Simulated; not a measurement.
# The (110) face of MoSi2 (12-atom slab): surface electronic structure

How far below the vacuum do the levels of the (110) face of MoSi2 (12-atom slab) lie, and where along the normal do they sit?

Main program and level: unnamed code; DFT, PBE, plane-wave PAW, scalar-relativistic; PAW set soft_1.

The database entry behind the starting cell is an old determination (1927), so it need not match the best structure at ambient conditions.

## (1) The structure

The structure is tetragonal, space group I4/mmm (No. 139). The conventional cell has a = 3.200 Å, b = 3.200 Å, c = 7.861 Å, α = 90.00°, β = 90.00°, γ = 90.00°. Nearest to Mo lie 10 Si at 2.62 Å. Nearest to Si lie 5 Si at 2.61 to 2.63 Å and 5 Mo at 2.62 Å. Farther neighbours are not listed.

## (2) The crystal that the slab is cut from

The crystal itself, as given and without relaxation, is the reference for what the surface changes.

Contents of input.yaml:

```yaml
crystal:
  lattice:
    - [-1.6, 1.6, 3.9305]
    - [1.6, -1.6, 3.9305]
    - [1.6, 1.6, -3.9305]
  atoms:
    - { symbol: Mo, position: [0.0, 0.0, 0.0] }
    - { symbol: Si, position: [0.667, 0.667, 0.0] }
    - { symbol: Si, position: [0.333, 0.333, 0.0] }
kpoints:
  mp_grid: { grid: [18, 18, 18] }
scf:
  occupations: { method: fermi_dirac, width: 0.05 }
  n_extra_bands: 12
hamiltonian:
  xc: pbe
  pseudopotentials: { kind: paw, paw: { folder: soft_1 } }
output:
  forces: true
  stress: true
  dos:
    projected: true
    de: 0.05
    e_range: [-30, 12]
    nscf_kmesh: { grid: [24, 24, 24] }
```

Command:

```console
$ dft run input.yaml --threads 4 --pin off --max-ram 14336MiB --backend cpu --events-out ev --progress --plain --runs-dir out
```

Numbers of over 12 decimals in the logs are rounded to 6 here.

What it wrote:

```text
basis.fft_grid_basis auto: the FFT boxes are laid along the combinations [[1, 0, 1], [0, 1, 1], [0, 0, 1]] of the cell's own vectors, 3.200, 3.200 and 4.535 Å long. The dense box has 24×24×32 points. Along the cell's own vectors, as sized, it would have 32×32×32, 1.78 times as many. Of the 16 symmetry operations that the crystal satisfies within crystal.symmetry.tolerance (time reversal apart; of a slab, those that k [...]
scf.n_extra_bands = 12 over 11 filled bands (N_el = 22.0): the run solves 23 bands
Engine: dft, x86_64-unknown-linux-gnu
Pseudopotentials: kind: paw
Pseudopotential: Mo, paw, valence charge 14, recommended cutoff 420 eV (normal), soft_1/Mo.paw
Pseudopotential: Si, paw, valence charge 4, recommended cutoff 420 eV (normal), soft_1/Si.paw
Functional definition: PBE
  parameter kappa = 0.804
  parameter beta = 0.066725
  exchange = pbe_x(kappa = kappa, mu = beta*pi^2/3)
  correlation = pbe_c(beta = beta)
Crystal: 3 atoms, lattice volume = 40.248 Å³
Basis set: ecut = 420 eV, 769 PW (Γ), FFT grids on a1+a3, a2+a3, a3, exchange–correlation on 48×48×64 points (8 copies of the dense FFT grid, shifted against one another)
Bands: 23, of which v1, the nominal top of the filled ones, is band 11 counted from 1 (10 counted from 0)
Symmetry: 16 space group operations
Space group: I4/mmm (ITA 139), of the structure as read, at distance tolerance 3.4e-5 Å
k-points: 480 of 5832
Non-local potential: Mo, projectors of the file, l = 0: 3, l = 1: 2, l = 2: 2, l = 3: 1
Non-local potential: Si, projectors of the file, l = 0: 2, l = 1: 2, l = 2: 1
PAW form: soft (Blöchl's): semilocal exchange-correlation on the pseudo side does not see the compensation charge
PAW one-centre angular grid: Mo, 590 points (default); XC on 64 Gauss nodes
PAW one-centre angular grid: Si, 110 points (default); XC on 64 Gauss nodes
Initial density: superposition of atomic densities (chi_scale 0.1, normalization cell, long waves kept (reshape's long-wave potential 0.00 eV rms))
Initial wavefunctions: pseudopotential atomic-orbital guess
Functional: x = pbe(κ = 0.804, μ = 0.219515), c = pbe(β = 0.066725)
SCF iter   1: F=—  HF=-6230.387320 eV  |F-HF|=—  |Δ(HF+E_count)|=         —  Δρ=9.30e-2  dr2=5.39e0  ethr=3.10e-3  ⟨swp⟩=5.5  Hψ=59902  notcnv=0  defer=437
preconditioner: auto → Kerker (q_TF=auto, 2.467 Å⁻¹)  [metal: Δε(μ)=0.030 eV  Ē_g=12.696 eV  σ=0.050 eV  W_gap=0.15  n_scr=10 (ndim 8)  ℏωp=21.9 eV  f_vac=0.000  D(μ)=0.62/eV (n_scr^D=2)]
SCF iter   2: F=—  HF=-6229.538502 eV  |F-HF|=—  |Δ(HF+E_count)|=   8.49e-1  Δρ=5.48e-2  dr2=1.81e0  ethr=3.10e-3  ⟨swp⟩=2.9  Hψ=22972  notcnv=0  defer=2093
SCF iter   3: F=—  HF=-6229.154030 eV  |F-HF|=—  |Δ(HF+E_count)|=   3.84e-1  Δρ=6.42e-3  dr2=7.79e-3  ethr=3.10e-3  ⟨swp⟩=3.0  Hψ=17777  notcnv=0  defer=2093
SCF iter   4: F=—  HF=-6229.153499 eV  |F-HF|=—  |Δ(HF+E_count)|=   5.31e-4  Δρ=1.52e-3  dr2=1.34e-3  ethr=3.54e-5  ⟨swp⟩=2.0  Hψ=23117  notcnv=0  defer=2157
SCF iter   5: F=—  HF=-6229.153245 eV  |F-HF|=—  |Δ(HF+E_count)|=   2.54e-4  Δρ=1.48e-4  dr2=4.90e-6  ethr=6.11e-6  ⟨swp⟩=2.4  Hψ=12800  notcnv=0  defer=2157
SCF iter   6: F=—  HF=-6229.153230 eV  |F-HF|=—  |Δ(HF+E_count)|=   1.47e-5  Δρ=2.01e-5  dr2=1.76e-7  ethr=2.23e-8  ⟨swp⟩=2.3  Hψ=14137  notcnv=0  defer=2157
SCF iter   7: F=-6229.153230 eV  HF=-6229.153230 eV  |F-HF|=4.17e-9  |Δ(HF+E_count)|=   1.70e-8  Δρ=3.55e-6  dr2=7.49e-9  ethr=4.55e-10  ⟨swp⟩=9.6  Hψ=55100  notcnv=0
SCF 1 converged in 7 iterations: F = -6229.153230 eV  dr2 = 7.49e-9
  greatest PAW one-centre occupation: 0.999 electrons in one spin orbital (limit 2), on the Mo atom at site 0 (counted from 0), in its partial waves of l = 0
NSCF: frozen V_eff on 1063 k-points
SCF converged after 7 iterations
Free energy (F): -6229.153230 eV
Harris-Foulkes:  -6229.153230 eV  (|F-HF|=4.17e-9)
Internal energy: -6229.151253 eV  (E = F + TS)
E sigma→0 (E₀):  -6229.152242 eV
Entropy (-TS):   -0.001978 eV (-0.659 meV/atom)
Fermi energy:    15.962269 eV
--- Per-component energies (eV) ---
  E_band       = -47.056289
  E_kinetic    = 512.019409
  E_local      = -1127.946998  (includes V_loc(G=0)·N_el)
  E_nonlocal   = 192.453203
  E_hartree    = 430.206200
  E_xc         = -293.292362
  E_vxc        = -320.952285  (∫ρ·V_xc dr)
  E_paw        = -4235.068710  (= ΣΔE_a)
  E_vpaw       = -163.043216  (= ΣTr[D̂ρ^β])
  E_aug_tail   = 0.000123  (compensation charges beyond the density's cutoff)
  E_ewald      = -1707.522119
  E_smearing   = -0.001978  (= −TS)
  E_closure    = 0.000000  (closes the sum)
  Σ components = -6229.153230   (vs F -6229.153230, Δ=0.00e0)
--- Forces (eV/Å), atoms counted from 1 ---
  atom   1  Mo     0.00000000     0.00000000     0.00000000
  atom   2  Si    -0.00000000    -0.00000000    -0.28346408
  atom   3  Si     0.00000000     0.00000000     0.28346408
  max |Σ_I F_I| component: 1.39e-17 eV/Å
--- Stress (GPa, compression-positive) ---
        2.661390       0.000000       0.000000
        0.000000       2.661390       0.000000
        0.000000       0.000000       1.440377
  P = ⅓ Tr σ = 2.2544 GPa (22.544 kbar)
--- Band table (eV; the first three rows and the last of 480) ---
  k-point 0: bands = [... 7 lower, 12.9478, 13.3060, 13.3060, 16.3765, 19.0427, 19.0810, 19.6030, 19.6030, ... 8 higher]
  k-point 1: bands = [... 7 lower, 12.9753, 13.0549, 13.7084, 16.0172, 18.7271, 19.2725, 19.4256, 19.6457, ... 8 higher]
  k-point 2: bands = [... 7 lower, 12.4495, 13.0610, 14.2563, 15.1507, 18.2873, 19.3287, 19.5523, 19.7446, ... 8 higher]
  k-point 479: bands = [... 7 lower, 13.6814, 15.3773, 15.3773, 15.4380, 15.4380, 16.5103, 20.5819, 21.1211, ... 8 higher]
```

It took 24 s on 4 threads of Intel Xeon at 2.50GHz (Skylake/Cascade Lake), shared host; peak memory 0.72 GiB.

Reading the cycles: dr2 is the Hartree energy of the density residual (eV), the measure of convergence; HF is the Harris–Foulkes estimate of the energy, which meets the free energy F at convergence.

Numbers from this step:

| Item | Value |
| --- | --- |
| free energy | -6229.1532 eV |
| energy at zero smearing | -6229.1522 eV |
| smearing term TS | 0.001978 eV |
| Fermi energy | 15.96 eV |
| symmetry operations | 16 |
| pressure | 2.254 GPa |
| zero of energy | Fermi level |
| share of occupied states in no projected shell | 0.0149 of the occupied states in the window |
| DOS at the Fermi level | 0.2596 states/eV/cell |

Recipe: projected DOS times atomic cross section and asymmetry factor (unpolarised light, 54.7° from the beam), occupied states only, Fermi edge at 77 K, a Lorentzian width of 0.2 eV growing by 0 eV per eV of binding energy, and a resolution of 0.15 eV. Curves are cut 10 eV under the photon energy, above any shell that the free atom's threshold puts out of reach, or at the lower edge of the window: 11.2 eV at 21.2 eV, 14.9 eV at 60 eV, 14.9 eV at 1486.7 eV and 14.9 eV at 9251.7 eV. Matrix elements of the solid and inelastic losses aren't modelled, nor non-dipole terms, which matter above 3 keV.

How the area divides among the shells (%):

```tsv
shell	21.2 eV	60 eV	1486.7 eV	9251.7 eV
Mo 5s	0.0	0.5	1.6	11.4
Mo 4d	96.5	56.0	72.1	35.7
Si 3s	0.9	14.5	19.1	48.6
Si 3p	2.5	28.9	6.9	3.2
```

Cross sections used, in Mb an electron:

```tsv
shell	21.2 eV	60 eV	1486.7 eV	9251.7 eV
Mo 5s	0.022	0.023	2.2e-4	5.6e-6
Mo 4d	5.0	0.24	8.4e-4	1.5e-6
Si 3s	0.13	0.15	5.3e-4	4.8e-6
Si 3p	0.15	0.13	8.8e-5	1.4e-7
```

The DOS rests on a finite mesh, so a small value at the Fermi level is uncertain. At the Fermi level the DOS is 0.26 states/eV a cell, and on the broadened curves Mo 4d holds 67 % of the total there.

## (3) Relaxation

System of this step: Si2Mo. The cell holds 12 atoms: 4 Mo and 8 Si. Its edges and angles: a = 4.535 Å, b = 4.525 Å, c = 22.788 Å, α = 90.0°, β = 90.0°, γ = 119.9°. It derives from Si2Mo. How the cell was made: stoichiometric; both faces alike. Regions: L1, 3 atoms (2 Si and 1 Mo); L2, 3 atoms (1 Mo and 2 Si); L3, 3 atoms (1 Mo and 2 Si); rest, 3 atoms (1 Mo and 2 Si). Vacuum lies along c.

Levels and vacuum steps follow bond lengths, so the atoms are relaxed first. 6 atoms are held to stand for the bulk.

Contents of input.yaml:

```yaml
crystal:
  lattice:
    - [4.5352872291, 0.0, 0.0]
    - [-2.2578503814, 3.9220035256, 0.0]
    - [0.0, 0.0, 22.7882250994]
  atoms:
    - { symbol: Mo, position: [1.0, 1.0, 0.648941505] }
    - { symbol: Si, position: [0.334, 0.667, 0.648941505] }
    - { symbol: Si, position: [0.666, 0.333, 0.648941505] }
    - { symbol: Mo, position: [1.0, 0.5, 0.549647168] }
    - { symbol: Si, position: [0.334, 0.167, 0.549647168] }
    - { symbol: Si, position: [0.666, 0.833, 0.549647168] }
    - { symbol: Mo, position: [1.0, 1.0, 0.450352832] }
    - { symbol: Si, position: [0.334, 0.667, 0.450352832] }
    - { symbol: Si, position: [0.666, 0.333, 0.450352832] }
    - { symbol: Mo, position: [1.0, 0.5, 0.351058495] }
    - { symbol: Si, position: [0.334, 0.167, 0.351058495] }
    - { symbol: Si, position: [0.666, 0.833, 0.351058495] }
kpoints:
  mp_grid: { grid: [8, 8, 1] }
scf:
  occupations: { method: fermi_dirac, width: 0.05 }
  n_extra_bands: 11
hamiltonian:
  xc: pbe
  pseudopotentials: { kind: paw, paw: { folder: soft_1 } }
output:
  forces: true
  write_potential: true
  volumetric_format: []
relax:
  f_tol: 0.03
  max_steps: 45
  constraints: [{ sites: [3, 4, 5, 6, 7, 8] }]
```

What it wrote:

```text
[...]
Crystal: 12 atoms, lattice volume = 405.344 Å³
Basis set: ecut = 420 eV, 7927 PW (Γ), exchange–correlation on 64×64×320 points (8 copies of the dense FFT grid, shifted against one another)
Bands: 55, of which v1, the nominal top of the filled ones, is band 44 counted from 1 (43 counted from 0)
Symmetry: 8 space group operations
[...]
k-points: 21 of 64
[...]
SCF iter   1: F=—  HF=-24917.035736 eV  |F-HF|=—  |Δ(HF+E_count)|=         —  Δρ=5.32e-2  dr2=2.99e1  ethr=3.10e-3  ⟨swp⟩=13.4  Hψ=7305  notcnv=0  defer=6
[...]
SCF iter   8: F=-24911.710128 eV  HF=-24911.710118 eV  |F-HF|=1.09e-5  |Δ(HF+E_count)|=   1.49e-5  Δρ=5.47e-5  dr2=1.53e-5  ethr=2.56e-8  ⟨swp⟩=13.6  Hψ=12348  notcnv=0
SCF 1 converged in 8 iterations: F = -24911.710128 eV  dr2 = 1.53e-5
[...]
relax step   1: F+E_penalty+E_count = -24911.71012843 eV  Δ(F+E_penalty+E_count) = +0.000e0 eV  max|allowed force component| = 1.277e0 eV/Å  Δτ_max = 0.0000 Å  (8 SCF iters, dr2 threshold 2.25e-5 eV, accepted)
[...]
iter 1 solved again at ethr=5.72e-4 eV; its pass at ethr=3.10e-3 eV (dr2=5.03e-1 eV) is discarded
[...]
SCF iter   6: F=-24911.750038 eV  HF=-24911.750028 eV  |F-HF|=1.03e-5  |Δ(HF+E_count)|=   4.83e-5  Δρ=4.89e-5  dr2=2.06e-5  ethr=1.14e-7  ⟨swp⟩=12.7  Hψ=12255  notcnv=0
SCF 2 converged in 6 iterations: F = -24911.750038 eV  dr2 = 2.06e-5
relax step   2: F+E_penalty+E_count = -24911.75003849 eV  Δ(F+E_penalty+E_count) = -3.991e-2 eV  max|allowed force component| = 1.217e0 eV/Å  Δτ_max = 0.1683 Å  (6 SCF iters, dr2 threshold 1.00e-4 eV, accepted)
SCF iter   1: F=—  HF=-24911.855607 eV  |F-HF|=—  |Δ(HF+E_count)|=         —  Δρ=3.24e-3  dr2=5.45e-2  ethr=8.14e-4  ⟨swp⟩=4.7  Hψ=2638  notcnv=0  defer=34
[...]
SCF iter   5: F=-24911.845814 eV  HF=-24911.845822 eV  |F-HF|=8.57e-6  |Δ(HF+E_count)|=   9.60e-6  Δρ=4.84e-5  dr2=2.42e-5  ethr=1.05e-7  ⟨swp⟩=12.6  Hψ=12303  notcnv=0
SCF 3 converged in 5 iterations: F = -24911.845814 eV  dr2 = 2.42e-5
relax step   3: F+E_penalty+E_count = -24911.84581373 eV  Δ(F+E_penalty+E_count) = -9.578e-2 eV  max|allowed force component| = 1.996e-1 eV/Å  Δτ_max = 0.0658 Å  (5 SCF iters, dr2 threshold 9.26e-5 eV, accepted)
[...]
relax step   4: F+E_penalty+E_count = -24911.85097280 eV  Δ(F+E_penalty+E_count) = -5.159e-3 eV  max|allowed force component| = 3.060e-2 eV/Å  Δτ_max = 0.0143 Å  (5 SCF iters, dr2 threshold 2.49e-6 eV, accepted)
SCF iter   1: F=—  HF=-24911.850991 eV  |F-HF|=—  |Δ(HF+E_count)|=         —  Δρ=1.70e-4  dr2=1.95e-4  ethr=3.35e-6  ⟨swp⟩=2.0  Hψ=2149  notcnv=0  defer=33
[...]
SCF iter   5: F=-24911.851232 eV  HF=-24911.851232 eV  |F-HF|=7.04e-8  |Δ(HF+E_count)|=   1.41e-8  Δρ=3.01e-6  dr2=5.55e-8  ethr=1.14e-10  ⟨swp⟩=10.4  Hψ=10163  notcnv=0
SCF 5 converged in 5 iterations: F = -24911.851232 eV  dr2 = 5.55e-8
relax step   5: F+E_penalty+E_count = -24911.85123211 eV  Δ(F+E_penalty+E_count) = -2.593e-4 eV  max|allowed force component| = 2.558e-3 eV/Å  Δτ_max = 0.0037 Å  (5 SCF iters, accepted)
NSCF: frozen V_eff on 21 k-points
the band table was solved once a step of the walk had ended and its energy, with any forces and stress, was formed, with the checks that follow a solve (7258 applications of the Hamiltonian). They found nothing against the state; the energy, forces and stress were not computed again (output.eigenvalues in the input reference)
WARN: The output density's exchange-correlation potential varies sharply where the density is thin. Do not read a vacuum level from v_tot or v_xc, or from such a field of the output density. On a cell that repeats whose density bears no net charge and no dipole along the vacuum's axis use v_es (v_loc + v_h of the components); under efield.dipole_correction with no amplitude use v_es + v_field, which holds any externa [...]
SCF converged after 5 iterations
Free energy (F): -24911.851232 eV
[...]
Internal energy: -24911.811562 eV  (E = F + TS)
E sigma→0 (E₀):  -24911.831397 eV
Entropy (-TS):   -0.039670 eV (-3.306 meV/atom)
Fermi energy:    3.758193 eV
[...]
--- Forces (eV/Å), atoms counted from 1 ---
  atom   1  Mo     0.00000000    -0.00000000    -0.00075429
  atom   2  Si     0.00255755     0.00147235    -0.00066567
  atom   3  Si    -0.00255755    -0.00147235    -0.00066567
  atom   4  Mo     0.00000000    -0.00000000    -0.35563090
  atom   5  Si    -0.24706801    -0.14223409     0.33109834
  atom   6  Si     0.24706801     0.14223409     0.33109834
  atom   7  Mo     0.00000000     0.00000000     0.35563090
  atom   8  Si    -0.24706801    -0.14223409    -0.33109834
  atom   9  Si     0.24706801     0.14223409    -0.33109834
  atom  10  Mo     0.00000000     0.00000000     0.00075429
  atom  11  Si     0.00255755     0.00147235     0.00066567
  atom  12  Si    -0.00255755    -0.00147235     0.00066567
  max |Σ_I F_I| component: 1.67e-16 eV/Å
--- Band table (eV; the first three rows and the last of 21) ---
  k-point 0: bands = [... 40 lower, 2.9222, 4.0069, 4.1570, 4.1982, 4.2605, 4.2987, 4.4760, 4.5220, ... 7 higher]
  k-point 1: bands = [... 40 lower, 2.9798, 3.6285, 3.8439, 4.0170, 4.0418, 4.0913, 4.2025, 4.3520, ... 7 higher]
  k-point 2: bands = [... 40 lower, 2.7139, 2.8817, 3.4873, 3.5629, 3.7080, 3.9392, 4.3752, 4.6632, ... 7 higher]
  k-point 20: bands = [... 40 lower, 3.2110, 3.2343, 3.2833, 3.5327, 3.5945, 4.0284, 4.5765, 4.9893, ... 7 higher]
--- Relaxed structure (5 steps of the walk, 5 accepted, 0 SCFs on fresh bases) ---
  F+E_penalty+E_count = -24911.85123211 eV   max|allowed force component| = 2.558e-3 eV/Å
  atoms:
    - { symbol: Mo, position: [1.0, 1.000000, 0.645013] }
    - { symbol: Si, position: [0.325505, 0.662753, 0.649570] }
    - { symbol: Si, position: [0.674495, 0.337247, 0.649570] }
    - { symbol: Mo, position: [1.0, 0.500000, 0.549647168] }
    - { symbol: Si, position: [0.334, 0.167000, 0.549647168] }
    - { symbol: Si, position: [0.666, 0.833000, 0.549647168] }
    - { symbol: Mo, position: [1.0, 1.000000, 0.450353] }
    - { symbol: Si, position: [0.334, 0.667000, 0.450353] }
    - { symbol: Si, position: [0.666, 0.333000, 0.450353] }
    - { symbol: Mo, position: [1.0, 0.500000, 0.354987] }
    - { symbol: Si, position: [0.325505, 0.162753, 0.350430] }
    - { symbol: Si, position: [0.674495, 0.837247, 0.350430] }
```

It took 85 s on 4 threads; peak memory 1.1 GiB; 5.2 min of CPU time.

Relaxation path:

```tsv
step	energy less that of the first step (eV)	largest force component (eV/Å)
1	0.0000	1.2772
2	-0.0399	1.2174
3	-0.1357	0.1996
4	-0.1408	0.0306
5	-0.1411	0.0026
```

The run keeps the 8 symmetry operations that it works with, so distortions that break them were not tested.

The atoms that moved most (Å):

```tsv
atom	dx	dy	dz	length
Mo10	0.000	0.000	0.090	0.090
Mo1	0.000	0.000	-0.090	0.090
Si2	-0.029	-0.017	0.014	0.036
Si3	0.029	0.017	0.014	0.036
Si12	0.029	0.017	-0.014	0.036
Si11	-0.029	-0.017	-0.014	0.036
```

This step gave:

```yaml
free_energy: -24911.8512 eV
energy_at_zero_smearing: -24911.8314 eV
smearing_term_ts: 0.03967 eV
fermi_energy: 3.758 eV
symmetry_operations: 8
work_function_upper_face: 4.203 eV
work_function_lower_face: 4.203 eV
```

The relaxation ends 12 meV an atom lower, with a largest force component of 0.0026 eV/Å on the free atoms.

(Part 1 of 3 ends here.)

[Logs are printed without paths, hosts, clocks, repeated set-up lines and the standing remarks that a program may print on its own settings, such as how far it seeks lower states.]

[Hosts, paths, dates, database ids (printed as entryN), source tags and the programs' standing remarks are cut or masked in the printed files.]

[Maps of the electrostatic potential energy from the program leave out the sawtooth potential of an applied field or a dipole correction, so their vacuum need not be flat; work functions include it.]
